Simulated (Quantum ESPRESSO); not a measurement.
# KCo2S2: which magnetic order is lowest, part 2 of 2

Wanted: the moments of KCo2S2 and the energy of each order that was tried.

Quantum ESPRESSO 7.5; LDA with U = 3.5 eV on Co d (ortho-atomic projectors); plane waves with GBRV 1.5 LDA potentials, no spin-orbit coupling.

So far, absolute magnetization (μB): step 2 (start 1: ferro ++) 4.75.

## Step 3: Start 2: antiferro +−

pw.in

```
&CONTROL
  calculation = 'scf'
  prefix = 'pwscf'
  outdir = './tmp'
  pseudo_dir = './pseudo'
  disk_io = 'nowf'
/
&SYSTEM
  ibrav = 0
  celldm(1) = 8
  nat = 5
  ntyp = 4
  ecutwfc = 40
  ecutrho = 280
  nbnd = 37
  occupations = 'smearing'
  smearing = 'fd'
  degauss = 0.00367493
  nspin = 2
  starting_magnetization(1) = 0
  starting_magnetization(2) = 0.1765
  starting_magnetization(3) = -0.1765
  starting_magnetization(4) = 0
/
&ELECTRONS
  conv_thr = 1d-08
  electron_maxstep = 150
  mixing_beta = 0.3
/
ATOMIC_SPECIES
K      39.0983 k_lda_v1.4.uspp.F.UPF
Co1    58.9332 co_lda_v1.2.uspp.F.UPF
Co2    58.9332 co_lda_v1.2.uspp.F.UPF
S      32.0600 s_lda_v1.4.uspp.F.UPF
CELL_PARAMETERS alat
  -0.4338573320660    0.4338573320660    1.6128105466903
   0.4338573320660   -0.4338573320660    1.6128105466903
   0.4338573320660    0.4338573320660   -1.6128105466903
ATOMIC_POSITIONS crystal
K       0.0000000000    0.0000000000    0.0000000000
Co1     0.2500000000    0.7500000000    0.5000000000
Co2     0.7500000000    0.2500000000    0.5000000000
S       0.6452704300    0.6452704300    0.0000000000
S       0.3547295700    0.3547295700    0.0000000000
K_POINTS automatic
8 8 8 0 0 0
HUBBARD {ortho-atomic}
U Co1-3d 3.5000
U Co2-3d 3.5000
```

Started as:

```sh
OMP_NUM_THREADS=1 mpirun -n 4 pw.x -nk 4 -in pw.in > pw.out
```

The program printed:

```text
[banner, memory and clock lines left out]
Program PWSCF v.7.5 starts

     Message from routine setup:
     using ibrav=0 with symmetry is DISCOURAGED, use correct ibrav instead

     bravais-lattice index     =            0
     lattice parameter (alat)  =       8.0000  a.u.
     unit-cell volume          =     621.7377 (a.u.)^3
     number of atoms/cell      =            5
     number of atomic types    =            4
     number of electrons       =        55.00
     number of Kohn-Sham states=           37
     kinetic-energy cutoff     =      40.0000  Ry
     charge density cutoff     =     280.0000  Ry
     scf convergence threshold =      1.0E-08
     mixing beta               =       0.3000
     number of iterations used =            8  plain     mixing
     Exchange-correlation=  SLA  PZ   NOGX NOGC
                           (   1   1   0   0   0   0   0)
     Hubbard projectors: ortho-atomic
     Hubbard parameters of DFT+U (Dudarev formulation) in eV:
     U(Co1-3d) =  3.5000
     U(Co2-3d) =  3.5000

     Internal variables: lda_plus_u =T, lda_plus_u_kind = 0

     Internal variables: orbital_resolved =F, hub_pot_fix =F, apply_U = F

     celldm(1)=   8.000000  celldm(2)=   0.000000  celldm(3)=   0.000000
     celldm(4)=   0.000000  celldm(5)=   0.000000  celldm(6)=   0.000000

     crystal axes: (cart. coord. in units of alat)
               a(1) = (  -0.433857   0.433857   1.612811 )
               a(2) = (   0.433857  -0.433857   1.612811 )
               a(3) = (   0.433857   0.433857  -1.612811 )

     reciprocal axes: (cart. coord. in units 2 pi/alat)
               b(1) = ( -0.000000  1.152453  0.310018 )
               b(2) = (  1.152453 -0.000000  0.310018 )
               b(3) = (  1.152453  1.152453  0.000000 )

     PseudoPot. # 1 for K  read from file:
     k_lda_v1.4.uspp.F.UPF
     Pseudo is Ultrasoft + core correction, Zval =  9.0

     PseudoPot. # 2 for Co read from file:
     co_lda_v1.2.uspp.F.UPF
     Pseudo is Ultrasoft + core correction, Zval = 17.0

     PseudoPot. # 3 for Co read from file:
     co_lda_v1.2.uspp.F.UPF
     Pseudo is Ultrasoft + core correction, Zval = 17.0

     PseudoPot. # 4 for S  read from file:
     s_lda_v1.4.uspp.F.UPF
     Pseudo is Ultrasoft + core correction, Zval =  6.0

     atomic species   valence    mass     pseudopotential
     K                 9.00    39.09830     K ( 1.00)
     Co1              17.00    58.93320     Co( 1.00)
     Co2              17.00    58.93320     Co( 1.00)
     S                 6.00    32.06000     S ( 1.00)

     Starting magnetic structure
     atomic species   magnetization
     K               0.000
     Co1             0.176
     Co2            -0.176
     S               0.000

      8 Sym. Ops. (no inversion) found

   Cartesian axes

     site n.     atom                  positions (alat units)
         1        K      tau(   1) = (   0.0000000   0.0000000   0.0000000  )
         2        Co1    tau(   2) = (   0.4338573  -0.0000000   0.8064053  )
         3        Co2    tau(   3) = (  -0.0000000   0.4338573   0.8064053  )
         4        S      tau(   4) = (   0.0000000   0.0000000   2.0813979  )
         5        S      tau(   5) = (  -0.0000000  -0.0000000   1.1442232  )

     number of k points=    59  Fermi-Dirac smearing, width (Ry)=  0.0037
                       cart. coord. in units 2pi/alat
        k(    1) = (   0.0000000   0.0000000   0.0000000), wk =   0.0019531
        k(    2) = (   0.1440566   0.1440566   0.0000000), wk =   0.0078125
        k(    3) = (   0.2881131   0.2881131   0.0000000), wk =   0.0078125
        k(    4) = (   0.4321697   0.4321697   0.0000000), wk =   0.0078125
        k(    5) = (  -0.5762263  -0.5762263   0.0000000), wk =   0.0039062
        [... 54 further k-points ...]

     Dense  grid:    49213 G-vectors     FFT dimensions: (  75,  75,  75)

     Smooth grid:    21271 G-vectors     FFT dimensions: (  60,  60,  60)

     Check: negative core charge=   -0.000020
     Generating pointlists ...
     new r_m :   0.3185 (alat units)  2.5477 (a.u.) for type    1
     new r_m :   0.2268 (alat units)  1.8146 (a.u.) for type    2
     new r_m :   0.2268 (alat units)  1.8146 (a.u.) for type    3
     new r_m :   0.2268 (alat units)  1.8146 (a.u.) for type    4

     Initial potential from superposition of free atoms

     starting charge      52.4971, renormalised to      55.0000

     STARTING HUBBARD OCCUPATIONS:

     =================== HUBBARD OCCUPATIONS ===================
     ------------------------ ATOM    2 ------------------------
     Tr[ns(  2)] (up, down, total) =   5.00000  2.00000  7.00000
     Atomic magnetic moment for atom   2 =   3.00000
     [... lines left out ...]
     ------------------------ ATOM    3 ------------------------
     Tr[ns(  3)] (up, down, total) =   2.00000  5.00000  7.00000
     Atomic magnetic moment for atom   3 =  -3.00000
     [... lines left out ...]
     Number of occupied Hubbard levels =   14.0000

     Atomic wfc used for Hubbard projectors are orthogonalized

     Starting wfcs are   42 randomized atomic wfcs

     Self-consistent Calculation

     iteration #  1     ecut=    40.00 Ry     beta= 0.30
     Davidson diagonalization with overlap
     ethr =  1.00E-02,  avg # of iterations =  5.9

     =================== HUBBARD OCCUPATIONS ===================
     ------------------------ ATOM    2 ------------------------
     Tr[ns(  2)] (up, down, total) =   3.78507  0.89716  4.68223
     Atomic magnetic moment for atom   2 =   2.88791
     [... lines left out ...]
     ------------------------ ATOM    3 ------------------------
     Tr[ns(  3)] (up, down, total) =   0.89661  3.78555  4.68215
     Atomic magnetic moment for atom   3 =  -2.88894
     [... lines left out ...]
     Number of occupied Hubbard levels =    9.3644

     total energy              =    -693.86845720 Ry
     estimated scf accuracy    <      22.37731267 Ry

     total magnetization       =    -0.01 Bohr mag/cell
     absolute magnetization    =     6.07 Bohr mag/cell

     iteration #  2     ecut=    40.00 Ry     beta= 0.30
     Davidson diagonalization with overlap
     ethr =  1.00E-02,  avg # of iterations =  4.0

     total energy              =    -699.28932640 Ry
     estimated scf accuracy    <      31.75195732 Ry

     total magnetization       =    -0.01 Bohr mag/cell
     absolute magnetization    =     0.41 Bohr mag/cell

     [... further iterations left out ...]

     iteration # 18     ecut=    40.00 Ry     beta= 0.30
     Davidson diagonalization with overlap
     ethr =  5.99E-11,  avg # of iterations =  3.9

     total energy              =    -701.69291008 Ry
     estimated scf accuracy    <       0.00000001 Ry

     total magnetization       =    -0.00 Bohr mag/cell
     absolute magnetization    =     4.31 Bohr mag/cell

     iteration # 19     ecut=    40.00 Ry     beta= 0.30
     Davidson diagonalization with overlap
     ethr =  2.20E-11,  avg # of iterations =  2.2

     Magnetic moment per site  (integrated on atomic sphere of radius R)
     atom   1 (R=0.318)  charge=  7.9727  magn=  0.0000
     atom   2 (R=0.227)  charge= 15.2183  magn=  1.9793
     atom   3 (R=0.227)  charge= 15.2184  magn= -1.9793
     atom   4 (R=0.227)  charge=  3.9139  magn=  0.0000
     atom   5 (R=0.227)  charge=  3.9139  magn=  0.0000

     End of self-consistent calculation

     =================== HUBBARD OCCUPATIONS ===================
     ------------------------ ATOM    2 ------------------------
     Tr[ns(  2)] (up, down, total) =   4.83117  2.80661  7.63778
     Atomic magnetic moment for atom   2 =   2.02456
     [... lines left out ...]
     ------------------------ ATOM    3 ------------------------
     Tr[ns(  3)] (up, down, total) =   2.80662  4.83120  7.63781
     Atomic magnetic moment for atom   3 =  -2.02458
     [... lines left out ...]
     Number of occupied Hubbard levels =   15.2756

     Number of k-points >= 100: set verbosity='high' to print the bands.

     the Fermi energy is     9.4386 ev

!    total energy              =    -701.69291008 Ry
     estimated scf accuracy    <          4.8E-09 Ry
     smearing contrib. (-TS)   =      -0.00145556 Ry
     internal energy E=F+TS    =    -701.69145452 Ry

     The total energy is F=E-TS. E is the sum of the following terms:
     one-electron contribution =    -667.59959319 Ry
     hartree contribution      =     354.78783076 Ry
     xc contribution           =     -90.53010766 Ry
     ewald contribution        =    -298.57646001 Ry
     Hubbard energy            =       0.22687558 Ry

     total magnetization       =    -0.00 Bohr mag/cell
     absolute magnetization    =     4.31 Bohr mag/cell

     convergence has been achieved in  19 iterations
```

Elapsed: 2.5 min, on 4 MPI ranks of Intel Xeon 6975P-C (Granite Rapids), shared host; peak memory 0.87 GiB.

Spin moment in the atom's sphere by atom:

| atom | spin moment in the atom's sphere (μB) |
| --- | --- |
| K1 | 0.00 |
| Co2 | 1.98 |
| Co3 | -1.98 |
| S4 | 0.00 |
| S5 | 0.00 |

This step gave:

| Quantity | Value |
| --- | --- |
| smearing term TS | 0.01980 eV |
| magnetization | 0 μB |
| absolute magnetization | 4.315 μB |
| final state | antiferromagnetic |

## Step 4: Run 3 (no spin polarisation)

pw.in

```
&CONTROL
  calculation = 'scf'
  prefix = 'pwscf'
  outdir = './tmp'
  pseudo_dir = './pseudo'
  disk_io = 'nowf'
/
&SYSTEM
  ibrav = 0
  celldm(1) = 8
  nat = 5
  ntyp = 3
  ecutwfc = 40
  ecutrho = 280
  nbnd = 37
  occupations = 'smearing'
  smearing = 'fd'
  degauss = 0.00367493
/
&ELECTRONS
  conv_thr = 1d-08
  electron_maxstep = 150
  mixing_beta = 0.3
/
ATOMIC_SPECIES
K      39.0983 k_lda_v1.4.uspp.F.UPF
Co     58.9332 co_lda_v1.2.uspp.F.UPF
S      32.0600 s_lda_v1.4.uspp.F.UPF
CELL_PARAMETERS alat
  -0.4338573320660    0.4338573320660    1.6128105466903
   0.4338573320660   -0.4338573320660    1.6128105466903
   0.4338573320660    0.4338573320660   -1.6128105466903
ATOMIC_POSITIONS crystal
K       0.0000000000    0.0000000000    0.0000000000
Co      0.2500000000    0.7500000000    0.5000000000
Co      0.7500000000    0.2500000000    0.5000000000
S       0.6452704300    0.6452704300    0.0000000000
S       0.3547295700    0.3547295700    0.0000000000
K_POINTS automatic
8 8 8 0 0 0
HUBBARD {ortho-atomic}
U Co-3d 3.5000
```

The program printed:

```text
     [... lines left out ...]
Program PWSCF v.7.5 starts
     [... lines left out ...]
     number of atoms/cell      =            5
     [... lines left out ...]
     number of electrons       =        55.00
     number of Kohn-Sham states=           37
     kinetic-energy cutoff     =      40.0000  Ry
     charge density cutoff     =     280.0000  Ry
     scf convergence threshold =      1.0E-08
     [... lines left out ...]
     16 Sym. Ops., with inversion, found
     [... lines left out ...]
     number of k points=    59  Fermi-Dirac smearing, width (Ry)=  0.0037
     [... lines left out ...]
     iteration # 18     ecut=    40.00 Ry     beta= 0.30
     [... lines left out ...]
     Tr[ns(  2)] =   7.84335
     [... lines left out ...]
     Tr[ns(  3)] =   7.84335
     [... lines left out ...]
     the Fermi energy is     8.8048 ev
!    total energy              =    -701.61188964 Ry
     estimated scf accuracy    <          4.3E-10 Ry
     smearing contrib. (-TS)   =      -0.00205808 Ry
     [... lines left out ...]
     convergence has been achieved in  18 iterations
```

Elapsed: 75 s, on 4 MPI ranks; peak memory 0.6 GiB.

This step gave:

- smearing term TS: 0.02800 eV
- final state: non-magnetic (no spin polarisation)

## Step 5: An input with a fault

One input was spoiled on purpose, to see how the program answers.

pw.in: that of step 4 with these lines changed.

```diff
@@ -9,3 +9,2 @@
   ibrav = 0
-  celldm(1) = 8
   nat = 5
@@ -14,3 +13,3 @@
   ecutrho = 280
-  nbnd = 37
+  nbnd = 40
   occupations = 'smearing'
@@ -18,6 +17,9 @@
   degauss = 0.00367493
-/
+  nspin = 2
+  starting_magnetization(1) = 0
+  starting_magnetization(2) = 0.1765
+  starting_magnetization(3) = 0
 &ELECTRONS
   conv_thr = 1d-08
-  electron_maxstep = 150
+  electron_maxstep = 50
   mixing_beta = 0.3
@@ -28,6 +30,6 @@
 S      32.0600 s_lda_v1.4.uspp.F.UPF
-CELL_PARAMETERS alat
-  -0.4338573320660    0.4338573320660    1.6128105466903
-   0.4338573320660   -0.4338573320660    1.6128105466903
-   0.4338573320660    0.4338573320660   -1.6128105466903
+CELL_PARAMETERS angstrom
+  -1.8366993033    1.8366993033    6.8277006945
+   1.8366993033   -1.8366993033    6.8277006945
+   1.8366993033    1.8366993033   -6.8277006945
 ATOMIC_POSITIONS crystal
```

The program printed:

```text
     [... lines left out ...]
Program PWSCF v.7.5 starts
     Error in routine  read_namelists (1):
      bad line in namelist &system: "&ELECTRONS" (error could be in the previous line)
 %%%%%%%%%%%%%%%%%%%%%%%%%%%%%%%%%%%%%%%%%%%%%%%%%%%%%%%%%%%%%%%%%%%%%%%%%%%%%%
     stopping ...
```

Run time: 0.64 s. Hardware: 4 MPI ranks; peak memory 0.05 GiB.

The input was rejected at the start.

The program's message: “read_namelists (1): bad line in namelist &system: "&ELECTRONS" (error could be in the previous line)”

The fault put into the input: a namelist without its slash.

## Step 6: The states side by side

An order is kept where moments of 0.15 μB or more survive with the typed signs; meshes match where a doubled cell samples the same k points as the first cell.

Orders:

| start | final state | typed order kept | energy over the lowest (meV a seeded atom) | largest site moment (μB) | net moment (μB a cell of the first run) | mesh matched | CPU time (s) |
| --- | --- | --- | --- | --- | --- | --- | --- |
| ferro ++ | ferromagnetic | yes | 0 | 2.08 | 4.629 | yes | 698.3 |
| antiferro +- | antiferromagnetic | yes | 261.8 | 1.979 | 0 | yes | 605.8 |
| no spin polarisation | non-magnetic | - | 813 | 0 | 0 | yes | 300 |

## Step 7: Fillings of the first corrected shells

| start | type | spin | occupation numbers |
| --- | --- | --- | --- |
| ferro ++ | Co | up | 0.968 0.968 0.970 0.975 0.982 |
| ferro ++ | Co | down | 0.240 0.240 0.496 0.889 0.892 |
| ferro ++ | Co | up | 0.968 0.968 0.970 0.975 0.982 |
| ferro ++ | Co | down | 0.240 0.240 0.496 0.889 0.892 |
| antiferro +- | Co1 | up | 0.955 0.967 0.968 0.968 0.972 |
| antiferro +- | Co1 | down | 0.135 0.401 0.401 0.930 0.939 |
| antiferro +- | Co2 | up | 0.135 0.401 0.401 0.930 0.939 |
| antiferro +- | Co2 | down | 0.955 0.967 0.968 0.968 0.972 |

## Step 8: Results

* moments, largest by run: 2.08, 1.98, 0 μB
* spread of the energies of the runs with moments: 262 meV a seeded atom

Under a U these runs seem to end in unlike orbital states: the fillings of their corrected shells differ, or their energies lie too far apart for exchange alone. The differences are then no exchange energies, and the ranking says little of the magnetic order. Seeding all runs from one set of occupation matrices is the usual remedy.

[Logs and program files are shortened in this print: banners, set-up blocks, solver, clock and traceback lines can be left out without a mark of their own.]

[Logs are printed without paths, hosts, clocks, repeated set-up lines and the standing remarks that a program may print on its own settings, such as how far it seeks lower states.]

[Hosts, paths, dates, database ids (printed as entryN), source tags and the programs' standing remarks are cut or masked in the printed files.]

[Where a cell is said to come from a database of computed structures, the database is the Materials Project.]
